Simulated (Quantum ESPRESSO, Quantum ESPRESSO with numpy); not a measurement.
# Carriers in HfO2, part 8 of 8

Aim: where do the bands of HfO2 have their extrema, how heavy are electrons and holes, and what Seebeck coefficient follows?

Quantum ESPRESSO 7.5; DFT PBEsol, scalar-relativistic, plane waves, GBRV ultrasoft pseudopotentials.

So far. Step 6 (Bands along a path): On this path the gap is indirect, 4.61 eV, with the valence top at A and the conduction bottom at Γ. The least direct gap is 4.70 eV. Step 9 (Effective masses): The refined gap is 4.606 eV, within a few meV of the value on the ground-state mesh. Spin–orbit coupling is left out, and with these heavy atoms it can move the edges and change the masses.

## (10) Boltzmann transport at constant relaxation time

Boltzmann transport with one relaxation time: doping only moves the chemical potential, and τ drops out of the Seebeck and Hall coefficients.

This step: DFT PBEsol, scalar-relativistic, plane waves, GBRV ultrasoft pseudopotentials (Quantum ESPRESSO with numpy post-processing).

Numbers from this step:

```
hole density-of-states mass at 300 K     : 8.09 m_e, all valleys
electron density-of-states mass at 300 K : 0.936 m_e, all valleys; rough where light
gap used                                 : 4.606 eV
```

Rigid bands, constant relaxation time; rows that the mesh does not resolve are left out; y agrees with x. Transport, by row, the first 40 of 48 rows:

| T (K) | doping (cm^-3, + holes) | mu - E_VBM (eV) | S x (uV/K) | S z (uV/K) | sigma/tau x (1/(Ω m s)) | sigma/tau z (1/(Ω m s)) | kappa_e/tau x (W/(m K s)) | kappa_e/tau z (W/(m K s)) | S² sigma/tau x (W/(m K² s)) | S² sigma/tau z (W/(m K² s)) | R_H, B along z (cm³/C) | Lorenz number (1e-8 V²/K²) | conductivity mass (m_e) | minority/majority carriers | mean S with tau ~ 1/DOS (uV/K) |
| --- | --- | --- | --- | --- | --- | --- | --- | --- | --- | --- | --- | --- | --- | --- | --- |
| 300 | -1.00e21 | 4.866 | -43.5 | -44 | 2.98e19 | 1.84e19 | 2.10e14 | 1.31e14 | 5.63e10 | 3.57e10 | -0.00628 | 2.35 | 1.08 | 1.00e-82 | -16 |
| 300 | -3.00e20 | 4.739 | -88.4 | -85.6 | 1.02e19 | 6.40e18 | 6.67e13 | 4.25e13 | 7.95e10 | 4.69e10 | -0.0212 | 2.19 | 0.948 | 4.70e-80 | -49.9 |
| 300 | -1.00e20 | 4.672 | -150.9 | -141.8 | 3.46e18 | 2.30e18 | 2.23e13 | 1.50e13 | 7.90e10 | 4.62e10 | -0.0637 | 2.15 | 0.916 | 1.90e-78 | -88.2 |
| 300 | -3.00e19 | 4.623 | -232.3 | -218.5 | 1.04e18 | 7.32e17 | 6.83e12 | 4.71e12 | 5.60e10 | 3.50e10 | -0.211 | 2.18 | 0.903 | 4.20e-77 | -153.5 |
| 300 | -1.00e19 | 4.588 | -317.4 | -302.6 | 3.46e17 | 2.50e17 | 2.29e12 | 1.58e12 | 3.49e10 | 2.29e10 | -0.631 | 2.18 | 0.897 | 4.80e-76 | -235.1 |
| 300 | -3.00e18 | 4.555 | -417.3 | -402.3 | 1.04e17 | 7.59e16 | 6.87e11 | 4.76e11 | 1.81e10 | 1.23e10 | -2.1 | 2.18 | 0.894 | 5.90e-75 | -334.2 |
| 300 | -1.00e18 | 4.526 | -510.8 | -495.7 | 3.46e16 | 2.54e16 | 2.29e11 | 1.59e11 | 9.03e9 | 6.24e9 | -6.31 | 2.17 | 0.894 | 5.40e-74 | -427.5 |
| 300 | -1.00e17 | 4.466 | -708.7 | -693.6 | 3.46e15 | 2.54e15 | 2.29e10 | 1.59e10 | 1.74e9 | 1.22e9 | -63 | 2.17 | 0.893 | 5.50e-72 | -625.3 |
| 300 | 1.00e17 | 0.2239 | 990.3 | 997.9 | 1.17e15 | 2.22e15 | 6.89e9 | 1.02e10 | 1.15e9 | 2.21e9 | 115 | 1.75 | 1.85 | 5.50e-72 | 924.4 |
| 300 | 1.00e18 | 0.1644 | 791.9 | 799.5 | 1.17e16 | 2.22e16 | 6.89e10 | 1.02e11 | 7.35e9 | 1.42e10 | 11.5 | 1.75 | 1.85 | 5.50e-74 | 726 |
| 300 | 3.00e18 | 0.1359 | 697.3 | 704.8 | 3.52e16 | 6.67e16 | 2.07e11 | 3.06e11 | 1.71e10 | 3.31e10 | 3.84 | 1.75 | 1.85 | 6.10e-75 | 631.4 |
| 300 | 1.00e19 | 0.1048 | 593.7 | 601.1 | 1.17e17 | 2.22e17 | 6.88e11 | 1.02e12 | 4.13e10 | 8.03e10 | 1.15 | 1.75 | 1.85 | 5.50e-76 | 528.1 |
| 300 | 3.00e19 | 0.0762 | 499.5 | 506.5 | 3.50e17 | 6.67e17 | 2.06e12 | 3.07e12 | 8.74e10 | 1.71e11 | 0.384 | 1.75 | 1.85 | 6.10e-77 | 434.5 |
| 300 | 1.00e20 | 0.0444 | 397.2 | 402.9 | 1.16e18 | 2.22e18 | 6.84e12 | 1.03e13 | 1.83e11 | 3.61e11 | 0.115 | 1.76 | 1.86 | 5.30e-78 | 334.5 |
| 300 | 3.00e20 | 0.0141 | 306.4 | 308.7 | 3.43e18 | 6.67e18 | 2.03e13 | 3.11e13 | 3.22e11 | 6.35e11 | 0.0386 | 1.77 | 1.88 | 5.50e-79 | 249 |
| 300 | 1.00e21 | -0.0233 | 213.3 | 206.9 | 1.10e19 | 2.20e19 | 6.63e13 | 1.07e14 | 5.01e11 | 9.42e11 | 0.0116 | 1.82 | 1.92 | 3.90e-80 | 167.2 |
| 600 | -1.00e21 | 4.85 | -90.3 | -90.4 | 2.83e19 | 1.76e19 | 4.01e14 | 2.43e14 | 2.30e11 | 1.44e11 | -0.00631 | 2.35 | 1.14 | 3.80e-41 | -33.6 |
| 600 | -3.00e20 | 4.715 | -155.4 | -152.5 | 9.58e18 | 6.02e18 | 1.19e14 | 7.58e13 | 2.31e11 | 1.40e11 | -0.0213 | 2.08 | 1.01 | 1.70e-39 | -94.9 |
| 600 | -1.00e20 | 4.632 | -234.8 | -228.6 | 3.30e18 | 2.12e18 | 3.95e13 | 2.58e13 | 1.82e11 | 1.11e11 | -0.0638 | 2.01 | 0.97 | 2.60e-38 | -162.7 |
| 600 | -3.00e19 | 4.559 | -331.5 | -323.3 | 9.98e17 | 6.54e17 | 1.19e13 | 7.88e12 | 1.10e11 | 6.84e10 | -0.213 | 1.99 | 0.957 | 3.50e-37 | -252.3 |
| 600 | -1.00e19 | 4.498 | -423.9 | -414.9 | 3.34e17 | 2.20e17 | 3.97e12 | 2.64e12 | 5.99e10 | 3.79e10 | -0.637 | 1.99 | 0.953 | 3.40e-36 | -342.3 |
| 600 | -3.00e18 | 4.435 | -526.7 | -517.5 | 1.00e17 | 6.62e16 | 1.19e12 | 7.94e11 | 2.78e10 | 1.77e10 | -2.12 | 1.99 | 0.952 | 3.90e-35 | -444.4 |
| 600 | -1.00e18 | 4.378 | -621.2 | -611.9 | 3.34e16 | 2.21e16 | 3.98e11 | 2.65e11 | 1.29e10 | 8.27e9 | -6.37 | 1.99 | 0.951 | 3.50e-34 | -538.5 |
| 600 | -1.00e17 | 4.259 | -819.5 | -810.2 | 3.34e15 | 2.21e15 | 3.98e10 | 2.65e10 | 2.24e9 | 1.45e9 | -63.7 | 1.99 | 0.951 | 3.50e-32 | -736.7 |
| 600 | 1.00e17 | 0.5137 | 1083 | 1072 | 1.10e15 | 2.00e15 | 1.08e10 | 1.88e10 | 1.29e9 | 2.30e9 | 101 | 1.6 | 2.02 | 3.50e-32 | 1041 |
| 600 | 1.00e18 | 0.3947 | 884.5 | 873.6 | 1.10e16 | 2.00e16 | 1.08e11 | 1.88e11 | 8.59e9 | 1.52e10 | 10.1 | 1.6 | 2.02 | 3.50e-34 | 842.6 |
| 600 | 3.00e18 | 0.3378 | 789.8 | 779 | 3.30e16 | 5.99e16 | 3.23e11 | 5.64e11 | 2.06e10 | 3.64e10 | 3.38 | 1.6 | 2.02 | 3.90e-35 | 747.9 |
| 600 | 1.00e19 | 0.2755 | 686.1 | 675.2 | 1.10e17 | 2.00e17 | 1.08e12 | 1.88e12 | 5.17e10 | 9.11e10 | 1.01 | 1.6 | 2.02 | 3.50e-36 | 644.2 |
| 600 | 3.00e19 | 0.2186 | 591.5 | 580.6 | 3.29e17 | 5.99e17 | 3.23e12 | 5.64e12 | 1.15e11 | 2.02e11 | 0.338 | 1.6 | 2.02 | 3.90e-37 | 549.8 |
| 600 | 1.00e20 | 0.1559 | 488 | 477 | 1.10e18 | 1.99e18 | 1.08e13 | 1.88e13 | 2.61e11 | 4.54e11 | 0.101 | 1.6 | 2.02 | 3.50e-38 | 446.7 |
| 600 | 3.00e20 | 0.0977 | 394 | 382.7 | 3.29e18 | 5.96e18 | 3.22e13 | 5.67e13 | 5.10e11 | 8.74e11 | 0.0336 | 1.61 | 2.02 | 3.70e-39 | 353.8 |
| 600 | 1.00e21 | 0.0305 | 292.3 | 280.4 | 1.09e19 | 1.97e19 | 1.07e14 | 1.91e14 | 9.32e11 | 1.55e12 | 0.00991 | 1.63 | 2.04 | 3.10e-40 | 255.6 |
| 900 | -1.00e21 | 4.813 | -142.1 | -134.4 | 2.56e19 | 1.57e19 | 5.54e14 | 2.97e14 | 5.16e11 | 2.84e11 | -0.00646 | 2.34 | 1.27 | 4.40e-27 | -56.8 |
| 900 | -3.00e20 | 4.671 | -214.6 | -208.5 | 8.64e18 | 5.39e18 | 1.71e14 | 9.81e13 | 3.98e11 | 2.34e11 | -0.0217 | 2.16 | 1.12 | 9.20e-26 | -134 |
| 900 | -1.00e20 | 4.568 | -298.7 | -291.7 | 2.98e18 | 1.88e18 | 5.73e13 | 3.36e13 | 2.66e11 | 1.60e11 | -0.065 | 2.1 | 1.08 | 1.00e-24 | -215 |
| 900 | -3.00e19 | 4.467 | -398.3 | -390.8 | 9.06e17 | 5.76e17 | 1.72e13 | 1.02e13 | 1.44e11 | 8.79e10 | -0.216 | 2.08 | 1.06 | 1.30e-23 | -312.6 |
| 900 | -1.00e19 | 4.38 | -491.7 | -484 | 3.03e17 | 1.93e17 | 5.73e12 | 3.42e12 | 7.33e10 | 4.52e10 | -0.649 | 2.07 | 1.06 | 1.20e-22 | -405.3 |
| 900 | -3.00e18 | 4.286 | -595 | -587.2 | 9.10e16 | 5.80e16 | 1.72e12 | 1.03e12 | 3.22e10 | 2.00e10 | -2.16 | 2.07 | 1.06 | 1.30e-21 | -508.3 |
| 900 | -1.00e18 | 4.2 | -689.6 | -681.7 | 3.04e16 | 1.94e16 | 5.74e11 | 3.42e11 | 1.44e10 | 9.00e9 | -6.49 | 2.07 | 1.06 | 1.20e-20 | -602.8 |
| 900 | -1.00e17 | 4.022 | -887.9 | -880.1 | 3.04e15 | 1.94e15 | 5.74e10 | 3.42e10 | 2.39e9 | 1.50e9 | -64.9 | 2.07 | 1.06 | 1.20e-18 | -801.1 |

Mean of the diagonal. The Seebeck coefficient by p-type doping:

| p-type doping (cm^-3) | 300 K (μV/K) | 600 K (μV/K) | 900 K (μV/K) |
| --- | --- | --- | --- |
| 1.0e17 | 993 | 1079 | 1119 |
| 1.0e18 | 794 | 881 | 920 |
| 3.0e18 | 700 | 786 | 826 |
| 1.0e19 | 596 | 682 | 722 |
| 3.0e19 | 502 | 588 | 627 |
| 1.0e20 | 399 | 484 | 524 |
| 3.0e20 | 307 | 390 | 429 |
| 1.0e21 | 211 | 288 | 326 |

The density of states has structure finer than the step of the table below, so its rows give means over 0.2 eV, whole bins alone (the curve runs from -1.5 to 6.1 eV). Peaks (eV: height): -0.94: 7.94, -0.26: 6.87, 5.46: 10.3, 5.78: 10.7.

Table of density of states by energy, zero at the valence-band maximum; means over each step:

| energy (eV) | density of states (states/eV/cell) |
| --- | --- |
| -1.4 | 5.37 |
| -1.2 | 4.96 |
| -1.0 | 7.05 |
| -0.8 | 5.91 |
| -0.6 | 5.57 |
| -0.4 | 6.54 |
| -0.2 | 5.98 |
| 0.0 | 1.53 |
| 0.2 | 0 |
| 0.4 | 0 |
| 0.6 | 0 |
| 0.8 | 0 |
| 1.0 | 0 |
| 1.2 | 0 |
| 1.4 | 0 |
| 1.6 | 0 |
| 1.8 | 0 |
| 2.0 | 0 |
| 2.2 | 0 |
| 2.4 | 0 |
| 2.6 | 0 |
| 2.8 | 0 |
| 3.0 | 0 |
| 3.2 | 0 |
| 3.4 | 0 |
| 3.6 | 0 |
| 3.8 | 0 |
| 4.0 | 0 |
| 4.2 | 0 |
| 4.4 | 0 |
| 4.6 | 0.0465 |
| 4.8 | 0.354 |
| 5.0 | 0.975 |
| 5.2 | 4.70 |
| 5.4 | 7.69 |
| 5.6 | 7.81 |
| 5.8 | 9.77 |
| 6.0 | 6.93 |

Settings: bands on 14×14×10 points, 1388 star functions (5 a point), sums on 81×81×55; no shift of the gap.

The thermal density-of-states mass of electrons, 0.94 mₑ, agrees with 0.85 mₑ from the curvature and the valley count.

## (11) Outcome

| Item | Value |
| --- | --- |
| gap | 4.606 eV, indirect |
| valence-band maximum | A |
| conduction-band minimum | Γ |
| electron masses (mₑ) | 0.785, 0.785, 0.996 |
| hole masses along [100], from the top branch down (mₑ) | 0.997, 0.997 |
| hole masses along [001], from the top branch down (mₑ) | 2.64, 2.64 |
| Seebeck coefficient at 300 K, n-type 1e19 cm⁻³ (x, y, z) | -317, -317, -303 µV/K |
| Seebeck coefficient at 300 K, p-type 1e19 cm⁻³ (x, y, z) | 594, 594, 601 µV/K |

HfO2 has an indirect gap of 4.61 eV at this level, from A to Γ, with conductivity masses of 0.84 mₑ (from the curvature) for electrons and 1.9 mₑ (thermal average) for holes. The valence top is 2-fold degenerate, so holes have several branches whose masses depend on direction. At 1e20 cm⁻³ and 300 K the power factor over τ is larger for holes, by a factor of 3.6; equal relaxation times are assumed, which favours heavy bands. Between 1e17 and 1e18 cm⁻³ the Seebeck coefficient of holes falls by 198 µV/K, the (k/e) ln 10 = 198 µV/K a decade of a non-degenerate gas. At 300 K and 1e18 cm⁻³ the electrons give a Lorenz number of 2.17e-8 V²/K², against 1.86e-8 for one parabolic band: non-parabolic or further bands raise it, and so does an edge that the interpolation resolves poorly, so the value is rough. Semilocal functionals usually give gaps that are too small, and light masses that are too light along with them. Spin–orbit coupling is left out, which can shift and split bands of the heavier elements.

Measured cost of this study's runs, whether or not they are used above (Quantum ESPRESSO's pw.x, PBEsol, HfO2, 6 atoms, cutoff 45 Ry), all on 8 MPI ranks of Arm Neoverse V1, shared host:

| run | k-mesh | dense mesh | runs | wall time |
| --- | --- | --- | --- | --- |
| SCF | 6×6×4 | – | 2 | 7.8 to 12 s each |
| cell relaxation | 6×6×4 | – | 1 | 72 s |
| states at fixed density | 14×14×10 | 14×14×10 | 1 | 20 s |
| bands at fixed density | – | – | 4 | 3.2 to 26 s each |

Each time is that of one step. Some steps read the files of earlier runs, which need not all be listed here.

[Launcher and loader lines and one remark on files are left out of these logs.]

[Logs are printed without paths, hosts, clocks, repeated set-up lines and the standing remarks that a program may print on its own settings, such as how far it seeks lower states.]

[Hosts, paths, dates, database ids (printed as entryN), source tags and the programs' standing remarks are cut or masked in the printed files.]
